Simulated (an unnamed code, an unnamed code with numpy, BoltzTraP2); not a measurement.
# What limits the mobility in LiC

Aim: how strongly do carriers in LiC couple to the lattice, and what mobility can be expected?

Main program and level: unnamed code; DFT PBEsol, scalar-relativistic, plane waves, PAW.

## Step 1: The structure

Symmetry: Immm, No. 71, orthorhombic system. Conventional cell: a = 3.652 Å, b = 4.831 Å, c = 5.434 Å, α = 90.00°, β = 90.00°, γ = 90.00°. Nearest to Li lie 6 C at 2.21 to 2.40 Å. C has 1 C at 1.23 Å and 6 Li at 2.21 to 2.40 Å nearest. Farther neighbours are not listed.

Structure file:

```cif
data_structure
_symmetry_space_group_name_H-M 'Immm'
_symmetry_Int_Tables_number 71
_cell_length_a 3.6520
_cell_length_b 4.8312
_cell_length_c 5.4344
_cell_angle_alpha 90.000
_cell_angle_beta 90.000
_cell_angle_gamma 90.000
_cell_volume 95.88
loop_
_atom_site_label
_atom_site_type_symbol
_atom_site_symmetry_multiplicity
_atom_site_Wyckoff_symbol
_atom_site_fract_x
_atom_site_fract_y
_atom_site_fract_z
_atom_site_occupancy
Li1 Li 4 j 0.50000 0.00000 0.73600 1
C1 C 4 g 0.50000 0.62690 0.50000 1
```

## Step 2: The cell as tabulated

The cell keeps its given size, so that the results do not carry the functional's error in volume. The ions relax in it.

The input, input.yaml:

```yaml
crystal:
  lattice:
    - [-1.826, 2.4156, 2.7172]
    - [1.826, -2.4156, 2.7172]
    - [1.826, 2.4156, -2.7172]
  atoms:
    - { symbol: Li, position: [0.736, 0.236, 0.5] }
    - { symbol: Li, position: [0.264, 0.764, 0.5] }
    - { symbol: C, position: [0.1269, 0.0, 0.1269] }
    - { symbol: C, position: [0.8731, 0.0, 0.8731] }
kpoints:
  mp_grid: { grid: [8, 8, 8] }
hamiltonian:
  xc: pbesol
scf:
  occupations: { method: gaussian, width: 0.02 }
output:
  forces: true
  stress: true
  eigenvalues: true
  populations: true
relax:
  adjacent_minimum: "off"
  f_tol: 0.001
  max_steps: 60
```

Run with:

```sh
$ dft run input.yaml --threads 2 --pin off --max-ram 5120MiB --backend cpu --events-out ev --progress --plain --runs-dir out
```

Numbers of over 12 decimals in the logs are rounded to 6 here.

Output:

```text
[...]
atoms:
    - { symbol: Li, position: [0.738279, 0.238279, 0.5] }
    - { symbol: Li, position: [0.261721, 0.761721, 0.500000] }
    - { symbol: C, position: [0.130223, 0, 0.130223] }
    - { symbol: C, position: [0.869777, 0, 0.869777] }
--- Löwdin populations: 4 sites ---
  site symbol       q [e]
     0     Li      2.3160
     1     Li      2.3160
     2      C      4.6233
     3      C      4.6233
  spilling = 0.008677 (of n_electrons = 14.000000)
[key lines of the parts left out:]
SCF converged after 6 iterations
Free energy (F): -899.102021 eV
Fermi energy:    2.545160 eV
P = ⅓ Tr σ = -1.8501 GPa (-18.501 kbar)
```

Run time: 6.6 s. Hardware: 2 threads of Arm Neoverse V2, shared host; peak memory 0.35 GiB; 13 s of CPU time.

Step by step:

```csv
step,energy less that of the first step (eV),largest force component (eV/Å)
1,0.0000,2.7403
2,-0.0423,0.3487
3,-0.0431,0.0235
4,-0.0431,0.0007
5,-0.0431,0.0007
```

Forces are held to the 8 operations that the run works with; a distortion that breaks them can't arise in this run.

The atoms that moved most (Å):

```csv
atom,dx,dy,dz,length
C4,0.000,-0.016,0.000,0.016
C3,0.000,0.016,0.000,0.016
Li1,0.000,0.000,0.012,0.012
Li2,0.000,0.000,-0.012,0.012
```

Numbers from this step:

```
free energy                         : -899.1020 eV
pressure                            : -1.850 GPa
energy per atom                     : -224.7755 eV
volume per atom                     : 11.99 Å³
VBM k                               : 0.25, 0.25, 0.25
CBM k                               : 0, 0, 0
gap on the ground-state mesh        : 3.239 eV
direct gap on the ground-state mesh : 3.554 eV
```

The relaxation ends 11 meV an atom lower, with a largest force component of 7.3e-4 eV/Å.

## Step 3: Curvature at the band edges

The curvature is taken from levels at small steps around each extremum, in 13 directions and at two step lengths.

The input, input.yaml:

```yaml
crystal:
  lattice:
    - [-1.826, 2.4156, 2.7172]
    - [1.826, -2.4156, 2.7172]
    - [1.826, 2.4156, -2.7172]
  atoms:
    - { symbol: Li, position: [0.7382793381, 0.2382793381, 0.5] }
    - { symbol: Li, position: [0.2617206619, 0.7617206619, 0.5] }
    - { symbol: C, position: [0.1302225076, 0.0, 0.1302225076] }
    - { symbol: C, position: [0.8697774924, 0.0, 0.8697774924] }
kpoints:
  mp_grid: { grid: [8, 8, 8] }
hamiltonian:
  xc: pbesol
scf:
  occupations: { method: gaussian, width: 0.01 }
  n_extra_bands: 10
output:
  eigenvalues: true
  eigenstates:
    kpoints:
      - [0.0, 0.0, 0.0]
      - [-0.002324935, 0.002324935, 0.002324935]
      - [0.003075637, -0.003075637, 0.003075637]
      - [0.003459646, 0.003459646, -0.003459646]
      - [0.000530827, -0.000530827, 0.003818782]
      - [-0.003818782, 0.003818782, -0.000530827]
      - [0.000802362, 0.004090317, -0.000802362]
      - [-0.004090317, -0.000802362, 0.004090317]
      [... 257 more points cut here ...]
checkpoint:
  read: start.run
  write: ck
  compress: false
  write_wavefunctions: false
  write_every: 100000
```

Output:

```text
Warning: checkpoint.read: basis.xc_grid differs: saved 2, current 1 (points along each axis for each point of the dense box; where the key is left out runs that use forces, runs that use the stress, dielectric runs by a finite field, finite-displacement phonons, runs of phonons.displacement_patterns under a GGA or a meta-GGA, phonons by method: dfpt, dielectric runs by the response, runs on support functions, runs on [...]
[...]
--- Band table (eV; the first three rows and the last of 95) ---
  k-point 0: bands = [... 3 lower, -1.2877, -0.9530, 0.4892, 0.6106, 4.1646, 7.3362, 8.3659, 10.5390, ... 6 higher]
  k-point 1: bands = [... 3 lower, -1.7380, -0.5077, 0.2930, 0.4298, 4.4916, 6.8054, 8.6372, 10.3246, ... 6 higher]
  k-point 2: bands = [... 3 lower, -2.1570, -0.5018, -0.1013, 0.4352, 5.2398, 5.6043, 9.2988, 10.6175, ... 6 higher]
  k-point 94: bands = [... 3 lower, -2.9883, -1.2266, -0.2310, 0.0239, 7.8950, 8.4846, 8.5418, 10.1253, ... 6 higher]
[key lines of the parts left out:]
SCF converged after 6 iterations
Free energy (F): -899.102052 eV
Fermi energy:    2.545169 eV
```

The job ended after 4.2 s (2 threads; peak memory 0.34 GiB).

This step gave:

* free energy: -899.1021 eV
* gap: 3.239 eV
* least direct gap at the extrema: 3.554 eV

Principal masses from central differences at 0.008 and 0.03 1/Å; none where several bands meet, where no mass tensor could be fitted or where the gap at the point is too small for a parabola. Band extrema:

```csv
band,point,k1,k2,k3,valleys in the zone,degeneracy,E - E_VBM (eV),direct gap there (eV),m1 (m_e),m2 (m_e),m3 (m_e),DOS mass of one valley (m_e),conductivity mass (m_e),non-parabolicity (1/eV)
conduction,Γ,0,0,0,1,1,3.239,3.554,0.459,0.494,1.31,0.667,0.604,-
conduction,T,0,0,-0.5,2,1,3.354,3.554,0.628,0.886,0.909,0.797,0.785,-
conduction,R,0,-0.5,0,2,1,3.479,4.342,0.458,1.27,1.66,0.986,0.838,-
valence,W,0.25,0.25,0.25,2,1,0,3.996,0.864,3.73,4.74,2.48,1.83,-
valence,"(0.16,-0.16,0.37)",0.1613,-0.1613,0.3658,4,1,-0.0661,4.859,0.874,3.67,4.62,2.46,1.84,-
```

The refined gap is 3.239 eV, within a few meV of the value on the ground-state mesh.

## Step 4: Deformation potentials

Levels of different cells share no zero. Differences between bands need none; single edges are taken against the potential at the nuclei and a deep semicore band.

This step: DFT PBEsol, scalar-relativistic, plane waves, PAW (unnamed code with numpy post-processing).

This step gave:

| Quantity | Value |
| --- | --- |
| conduction volume potential | 4.604 eV, from the deepest semicore band |
| valence volume potential | 2.732 eV, from the deepest semicore band |
| longitudinal constants | 66.8, 151.3, 77.8 GPa, along x, y and z of the run's Cartesian frame, ions relaxed |
| modulus for uniform scaling (Voigt) | 38.2 GPa |
| bulk modulus | 34.1 GPa |
| volume deformation potential of the gap | 1.872 eV, dE_gap/dlnV |
| pressure coefficient of the gap | -59.7 meV/GPa |

Central differences at +-0.005; hydro per unit volume strain; mean over a degenerate set; potential at the nuclei: smooth potential under a Gaussian of 0.2 Å, mean over atoms; neither reference gives absolute potentials. Deformation, by row:

```csv
strain,band,point,kx (Å⁻¹),ky (Å⁻¹),kz (Å⁻¹),"dE/d(strain), from the electrostatic potential at the nuclei (eV)",the same from the deepest semicore band (eV),lowest branch less the mean (eV),highest branch less the mean (eV)
hydro,conduction,Γ,0,0,0,3.517,4.604,-,-
hydro,conduction,T,0.86,-0.65,0,2.681,3.768,-,-
hydro,conduction,R,0.86,0,-0.578,3.515,4.603,-,-
hydro,valence,W,0.86,-0.65,-0.578,1.645,2.732,-,-
xx,conduction,Γ,0,0,0,6.283,7.317,-,-
xx,conduction,T,0.86,-0.65,0,3.328,4.362,-,-
xx,conduction,R,0.86,0,-0.578,3.739,4.773,-,-
xx,valence,W,0.86,-0.65,-0.578,1.068,2.102,-,-
yy,conduction,Γ,0,0,0,2.973,4.052,-,-
yy,conduction,T,0.86,-0.65,0,4.746,5.825,-,-
yy,conduction,R,0.86,0,-0.578,1.455,2.534,-,-
yy,valence,W,0.86,-0.65,-0.578,0.559,1.639,-,-
zz,conduction,Γ,0,0,0,1.281,2.436,-,-
zz,conduction,T,0.86,-0.65,0,-0.058,1.096,-,-
zz,conduction,R,0.86,0,-0.578,5.367,6.521,-,-
zz,valence,W,0.86,-0.65,-0.578,3.211,4.366,-,-
```

One per cent more volume, by uniform scaling, moves the gap of 3.24 eV by +19 meV.

## Step 5: Zone-centre phonons and dielectric response

The response to fields and displacements at Γ gives ε∞, the Born charges and the optical modes.

This step: DFT PBEsol, scalar-relativistic, plane waves, PAW (unnamed code).

input.yaml, the sections that differ from step 3:

```yaml
scf:
  occupations: { method: fixed }
output:
  eigenvalues: true
phonons:
  method: dfpt
  dielectric: true
  rigid_motions: translations
# crystal, kpoints, hamiltonian: as in step 3
# checkpoint: removed
```

Output:

```text
[...]
Crystal: 4 atoms, lattice volume = 47.941 Å³
Basis set: ecut = 420 eV, 923 PW (Γ), exchange–correlation on 60×60×60 points (8 copies of the dense FFT grid, shifted against one another)
Bands: 11, of which v1, the nominal top of the filled ones, is band 7 counted from 1 (6 counted from 0)
Symmetry: 8 space group operations
k-points: 260 of 512 (irreducible under 1 space group operation, time reversal used)
[...]
optical modes at Γ + LO–TO along q̂ = [1.0000, 0.0000, 0.0000]:
      ω (cm⁻¹)  modes    IR ((D/Å)²/amu)
[...]
optical modes at Γ + LO–TO along q̂ = [0.0000, 1.0000, 0.0000]:
      ω (cm⁻¹)  modes    IR ((D/Å)²/amu)
[...]
optical modes at Γ + LO–TO along q̂ = [0.0000, 0.0000, 1.0000]:
      ω (cm⁻¹)  modes    IR ((D/Å)²/amu)
[...]
403.95      1             8.5251
        434.57      1             0.0000
        497.67      1             9.5701
       1879.96      1             0.0000
[key lines of the parts left out:]
SCF converged after 7 iterations
Free energy (F): -899.102021 eV
Fermi energy:    0.925652 eV
```

The job ended after 59 s (2 threads; peak memory 0.79 GiB; 1.9 min of CPU time).

This step gave:

```yaml
free_energy: -899.1020 eV
point_group: mmm
```

ε∞:

```
2.97 0.00 0.00
0.00 3.75 0.00
0.00 0.00 3.21
```

ε₀ (ions relaxed, fixed cell):

```
6.88 0.00 0.00
0.00 6.08 0.00
0.00 0.00 6.91
```

Born charge (rows field, columns displacement) (e), principal values of the symmetric part by kind of site:

```csv
atom,atoms with these values,low,middle,high,mean
Li1,2,0.9015,0.9551,0.9672,0.9413
C3,2,-0.9672,-0.9551,-0.9015,-0.9413
```

In full for Li1:

```
0.9672 0.0000 0.0000
0.0000 0.9015 0.0000
0.0000 0.0000 0.9551
```

Transverse modes. Lines of the infrared spectrum (strongest = 100):

```csv
position (cm⁻¹),label,"IR intensity ((D/A)^2/amu), degenerate modes summed, relative"
266,B3g,0.0
289,B2g,0.0
320,B1g,0.0
334,B3u,100
339,B1u,98
393,B3g,0.0
404,B2u,87
435,Ag,0.0
1880,Ag,0.0
```

No LO-TO term; unit eigenvectors of the mass-weighted matrix. Modes at Γ, with each element's share of the kinetic energy:

```csv
mode,frequency (cm⁻¹),symmetry,Li %,C %
1,0.0,-,37,63
2,0.0,-,37,63
3,0.0,-,37,63
4,266.3,B3g,0,100
5,289.4,B2g,100,0
6,320.4,B1g,0,100
7,334.5,B3u,63,37
8,339.2,B1u,63,37
9,392.9,B3g,100,0
10,404.0,B2u,63,37
11,434.6,Ag,100,0
12,1880.0,Ag,0,100
```

Displacements in mode 4 (266.3 cm⁻¹), the largest set to 1:
```
Li1  0.00 -0.03  0.00
Li2  0.00  0.03  0.00
C3   0.00  0.00  1.00
C4   0.00  0.00 -1.00
```

Displacements in mode 12 (1880.0 cm⁻¹), the largest set to 1:
```
Li1  0.00  0.00  0.01
Li2  0.00  0.00 -0.01
C3   0.00 -1.00  0.00
C4   0.00  1.00  0.00
```

The ions raise the dielectric constant from 3.31 to 6.62, as means over the axes. At Γ itself the modes leave out the LO-TO term; with it the longitudinal polar modes lie above their transverse partners.

## Step 6: Models fed with these numbers

The masses and dielectric data now enter closed formulas: Feynman's polaron for polar coupling, and, with the potentials and the stiffness, relaxation times for acoustic, polar and impurity scattering.

This step: DFT PBEsol, scalar-relativistic, plane waves, PAW (unnamed code with numpy post-processing).

Parabolic valleys; elastic rates added, polar scattering with in-scattering (Rode's ladder). Electrons at 300 K, model:

```csv
n = N_ionised (cm^-3),mobility (cm²/Vs),|S| (uV/K),conductivity (S/cm),power factor (uW/cm K²)
1.00e15,76.5,984,0.0123,0.0119
1.00e16,74.9,787,0.12,0.0742
1.00e17,67.3,593,1.08,0.379
1.00e18,48.2,405,7.73,1.27
1.00e19,31.1,220,49.9,2.41
1.00e20,22.2,82,356,2.41
```

Isotropic Froehlich model, one effective LO mode; binding, v, w, mass and radius near 0 K, while the mobility takes v and w at 300 K. Polarons, by row:

```csv
carrier,Froehlich alpha,alpha hw (meV),Feynman binding energy (meV),v,w,model mass v²/w² (band masses),radius (Å),Hellwarth mobility at 300 K (cm²/Vs)
electron,1.81,114,117,3.17,2.7,1.38,17.7,28.8
hole,3.5,220,233,3.5,2.41,2.1,6.32,3.12
```

300 K, model. The mobility, electron, mobility by carriers:

```csv
carriers (cm^-3),"mobility, electron, mobility (cm²/Vs)"
1.0e15,76.5
1.0e16,74.9
1.0e17,67.3
1.0e18,48.2
1.0e19,31.1
1.0e20,22.2
```

Models at n = N_ionised = 1e16 cm^-3; no intervalley or optical deformation scattering. Electron mobility against temperature; values in cm²/Vs:

```csv
temperature (K),Hellwarth polaron,acoustic,polar optical,impurity,total
100,1580,4490,14500,3580,1320
150,197,2450,1250,5710,607
200,73.4,1590,345,8050,250
300,28.8,865,85.7,13200,74.9
400,18.4,562,41,18900,37.5
500,14.2,402,26.3,25100,24.5
700,10.5,243,16.3,38600,15.1
```

Models at n = N_ionised = 1e16 cm^-3; no intervalley or optical deformation scattering. The hole mobility, Hellwarth polaron by temperature:

```csv
temperature (K),"hole mobility, Hellwarth polaron (cm²/Vs)"
100,173
150,21.5
200,7.97
300,3.12
400,2.02
500,1.59
700,1.24
```

Formulas: α = (e²/4πε₀ħ)(1/ε∞ − 1/ε₀)√(m/2ħω) with the density-of-states mass of one valley; Feynman's variational v and w at temperature (Ōsaka), with Hellwarth's mobility on the conductivity mass; acoustic rate ∝ D² kT g(E)/C; Brooks–Herring impurities; elastic rates added at each energy, and the polar term solved with its in-scattering on Rode's ladder of energies E ± ħω; hydrogenic level 13.6 eV · m/ε₀² on the conductivity mass. The relaxation-time rows were computed again from the same inputs, since a first pass had left out the in-scattering and read low.

The models took:

| Quantity | Value |
| --- | --- |
| masses from | DFT PBEsol, scalar-relativistic, plane waves, PAW  |
| coupling from | DFT PBEsol, scalar-relativistic, plane waves, PAW  |
| ε∞ | 3.313  |
| ε static | 6.622  |
| LO energy | 62.83 meV, effective (Hellwarth-Biaggio B) |
| longitudinal modulus | 98.6 GPa |
| potential reference | deepest semicore band  |
| electron DOS mass | 0.667 m_e, one valley and band |
| electron conductivity mass | 0.604 m_e |
| electron valleys or bands | 1  |
| electron deformation potential | 4.6 eV (0.5 at least) |
| hole DOS mass | 2.48 m_e, one valley and band |
| hole conductivity mass | 1.83 m_e |
| hole valleys or bands | 2  |

## Step 7: What came out

| Property | Result |
| --- | --- |
| electron polaron | α = 1.81, binding 117 meV, Hellwarth mobility (polar modes) 28.8 cm²/Vs at 300 K |
| hole polaron | α = 3.5, binding 233 meV, Hellwarth mobility (polar modes) 3.12 cm²/Vs at 300 K |
| electron mobility, model, 300 K, 1e17 cm⁻³ | 67.3 cm²/Vs |

In words: The relaxation-time mobilities include in-scattering, computed again from the inputs after a first pass without it. Both carriers couple with intermediate strength, and form large polarons of raised mass. No relaxation-time mobility is given for the hole: its polar coupling is too strong for a scattering picture. The continuum model cannot tell whether a carrier traps itself on a few atoms, as holes do in many halides and oxides. Two models stand side by side: the polaron model dresses the carrier and counts polar modes alone, while the relaxation-time model keeps the bare mass and adds acoustic and impurity scattering, so their mobilities need not agree. Hellwarth's formula also reads low where kT is well under the phonon energy, by about 3kT/2ħω. For electrons at 300 K and 1e16 cm⁻³ the polar optical scattering limits the model's mobility. The pressure coefficient in the table follows from the strain along each axis, since pressure strains this cell unevenly. The masses differ strongly by direction, which one averaged mobility hides. These are closed-form models on parabolic, isotropic bands, good for trends. They leave out intervalley, optical deformation and piezoelectric scattering, so where polar coupling is weak the mobilities can be several times too high, for holes up to ten times. Semilocal functionals usually give gaps that are too small, and light masses that are too light along with them. The cell is held at the given size, where this functional leaves a pressure of -1.9 GPa; gaps, masses and elastic constants belong to that cell. Principal masses come from a fit over all directions and scatter against single directions by up to about 15 % where the bands are not parabolic. Below cubic symmetry pressure strains the axes unequally, so the pressure coefficient is built from the potentials along the axes and differs from −a/B.

[Launcher and loader lines and one remark on files are left out of these logs.]

[Logs are printed without paths, hosts, clocks, repeated set-up lines and the standing remarks that a program may print on its own settings, such as how far it seeks lower states.]

[Hosts, paths, dates, database ids (printed as entryN), source tags and the programs' standing remarks are cut or masked in the printed files.]
